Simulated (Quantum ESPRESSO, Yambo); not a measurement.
# One-shot and iterated GW across 7 crystals

Aim: the change of gap from eigenvalue and quasiparticle self-consistency over a set of crystals.

Gaps and energies not marked as measured are computed: Yambo 5.3.0, plane waves, norm-conserving files.

## 1. Method

Loops that did not settle are left out of this table. Each loop was run until the gap settled to 0.01 to 0.02 eV. evGW0 updates the levels in G alone, evGW those in G and W, QSGW levels and orbitals. Where a scheme ran at other bands or cutoff, its change from its own G0W0 step is added to the G0W0 column.

One of the inputs, for SrCl2 (1T monolayer):

```
HF_and_locXC
gw0
dyson
ppa
em1d
rim_cut
rim_w
RandQpts= 3000000
RandGvec= 100 RL
CUTGeo= "slab z"
RandGvecW= 9 RL
EXXRLvcs= 56 Ry
VXCRLvcs= 224 Ry
Chimod= "HARTREE"
% BndsRnXp
 1 | 89 |
%
NGsBlkXp= 5.5 Ry
% LongDrXp
 1 | 1 | 0 |
%
% GbndRnge
 1 | 89 |
%
DysSolver= "n"
ExtendOut
PPAPntXp= 27.21138 eV
% QPkrange
 1 | 7 | 6 | 17 |
%
```

## 2. The crystals

```csv
crystal,space group,atoms,Å³/atom,start,mesh,bands,screening cutoff (eV)
SrCl2 (1T monolayer),P-3m1,3,a = 4.45 Å,PBE,6×6×1,89,74.8
TiO2 (Rutile),P4_2/mnm,6,10.4,PBE,4×4×4,89,95.2
CaF2 (Fluorite),Fm-3m,3,13.6,PBE,4×4×4,141,204.1
GaN (honeycomb monolayer),P3m1,2,a = 3.21 Å,PBE,9×9×1,71,108.8
SnSeS (1T monolayer (Janus)),P3m1,3,a = 3.79 Å,PBE,6×6×1,113,108.8
ZnSe (Stilleite),F-43m,2,22.8,PBE,4×4×4,125,197.3
SiF (chair-type functionalised monolayer),P-3m1,4,a = 3.97 Å,PBE,6×6×1,72,74.8
```

## 3. Gaps on the mesh

In eV.

```csv
crystal,start,G0W0,evGW0
SrCl2 (1T monolayer),5.78,9.09,9.35
TiO2 (Rutile),1.92,3.32,3.67
CaF2 (Fluorite),7.33,10.29,10.66
GaN (honeycomb monolayer),2.16,4.10,4.36
SnSeS (1T monolayer (Janus)),0.96,2.17,2.35
ZnSe (Stilleite),1.29,2.04,2.16
SiF (chair-type functionalised monolayer),0.68,2.06,2.46
```

## 4. Differences

```csv
treatment,crystals,mean change from G0W0 (eV),least,most,mean change (% of the gap)
evGW0,7,+0.28,+0.12,+0.40,+8
```

## 5. Results

```
crystals     : 7
against G0W0 : evGW0, +0.28 eV on average
```

**Reading.** Against G0W0 the mean changes are +0.28 eV (evGW0). With W fixed, the step comes from the poles of G moving away from the gap. Relative to its gap, SiF (chair-type functionalised monolayer) responds most to evGW0: +0.40 eV on 2.06 eV. Vertex terms are left out. For GaN, SnSeS, SrCl2 and ZnSe: the many-body steps are scalar-relativistic: spin-orbit coupling is not in them.

Wall times in the study that this comes from, which may hold more runs than are used here (PBE), on shared hosts:

| program | run | formula | atoms | k-mesh | cutoff | bands | hardware | runs | wall time |
| --- | --- | --- | --- | --- | --- | --- | --- | --- | --- |
| Quantum ESPRESSO's pw.x | SCF | SiF; GaN; TiO2 | 2 to 6 | 9×9×1 to 12×12×1 | 72 Ry to 104 Ry | – | 4 MPI ranks of Arm Neoverse V2 | 3 | 14 to 29 s each |
| Quantum ESPRESSO's pw.x | bands at fixed density | SiF; GaN; TiO2 | 2 to 6 | – | 72 Ry to 104 Ry | – | 4 MPI ranks of Arm Neoverse V2 | 3 | 7.5 to 11 s each |
| Quantum ESPRESSO's pw.x | states at fixed density | SiF; GaN; TiO2 | 2 to 6 | 6×6×1 to 9×9×1 | 72 Ry to 104 Ry | 71 to 89 | 4 MPI ranks of Arm Neoverse V2 | 3 | 14 to 19 s each |
| Quantum ESPRESSO's pw.x | cell relaxation | SiF | 4 | 9×9×1 | 84 Ry | – | 4 MPI ranks of Arm Neoverse V2 | 1 | 2.9 min |
| Quantum ESPRESSO's pw.x | SCF | ZnSe | 2 | 6×6×6 | 104 Ry | – | 8 MPI ranks of Arm Neoverse V2 | 1 | 6.3 s |
| Quantum ESPRESSO's pw.x | bands at fixed density | ZnSe | 2 | – | 104 Ry | – | 8 MPI ranks of Arm Neoverse V2 | 1 | 4.2 s |
| Quantum ESPRESSO's pw.x | states at fixed density | ZnSe | 2 | 4×4×4 | 104 Ry | 125 | 8 MPI ranks of Arm Neoverse V2 | 1 | 6.1 s |
| Quantum ESPRESSO's pw.x | SCF | SnSeS; SrCl2 | 3 | 9×9×1 | 56 Ry to 104 Ry | – | 4 MPI ranks of Arm Neoverse V1 | 2 | 18 to 48 s each |
| Quantum ESPRESSO's pw.x | bands at fixed density | SnSeS; SrCl2 | 3 | – | 56 Ry to 104 Ry | – | 4 MPI ranks of Arm Neoverse V1 | 2 | 16 to 25 s each |
| Quantum ESPRESSO's pw.x | states at fixed density | SnSeS; SrCl2 | 3 | 6×6×1 | 56 Ry to 104 Ry | 89 to 113 | 4 MPI ranks of Arm Neoverse V1 | 2 | 32 to 56 s each |
| Quantum ESPRESSO's pw.x | SCF | CaF2 | 3 | 6×6×6 | 72 Ry | – | 8 MPI ranks of Arm Neoverse N1 | 1 | 4.2 s |
| Quantum ESPRESSO's pw.x | bands at fixed density | CaF2 | 3 | – | 72 Ry | – | 8 MPI ranks of Arm Neoverse N1 | 1 | 4.8 s |
| Quantum ESPRESSO's pw.x | states at fixed density | CaF2 | 3 | 4×4×4 | 72 Ry | 141 | 8 MPI ranks of Arm Neoverse N1 | 1 | 7.7 s |
| Quantum ESPRESSO's pw.x | cell relaxation | SrCl2 | 3 | 6×6×1 | 68 Ry | – | 4 MPI ranks of Arm Neoverse V1 | 1 | 3.6 min |

Each time is that of one step. Some steps read the files of earlier runs, which need not all be listed here.

[Logs are printed without paths, hosts, clocks, repeated set-up lines and the standing remarks that a program may print on its own settings, such as how far it seeks lower states.]

[Left out beforehand: crystals with runaway screening, known faults of the files or negative or very small gaps, and measured values struck by readers.]

[Hosts, paths, dates, database ids (printed as entryN), source tags and the programs' standing remarks are cut or masked in the printed files.]

[This study's Quantum ESPRESSO runs used version 7.5.]
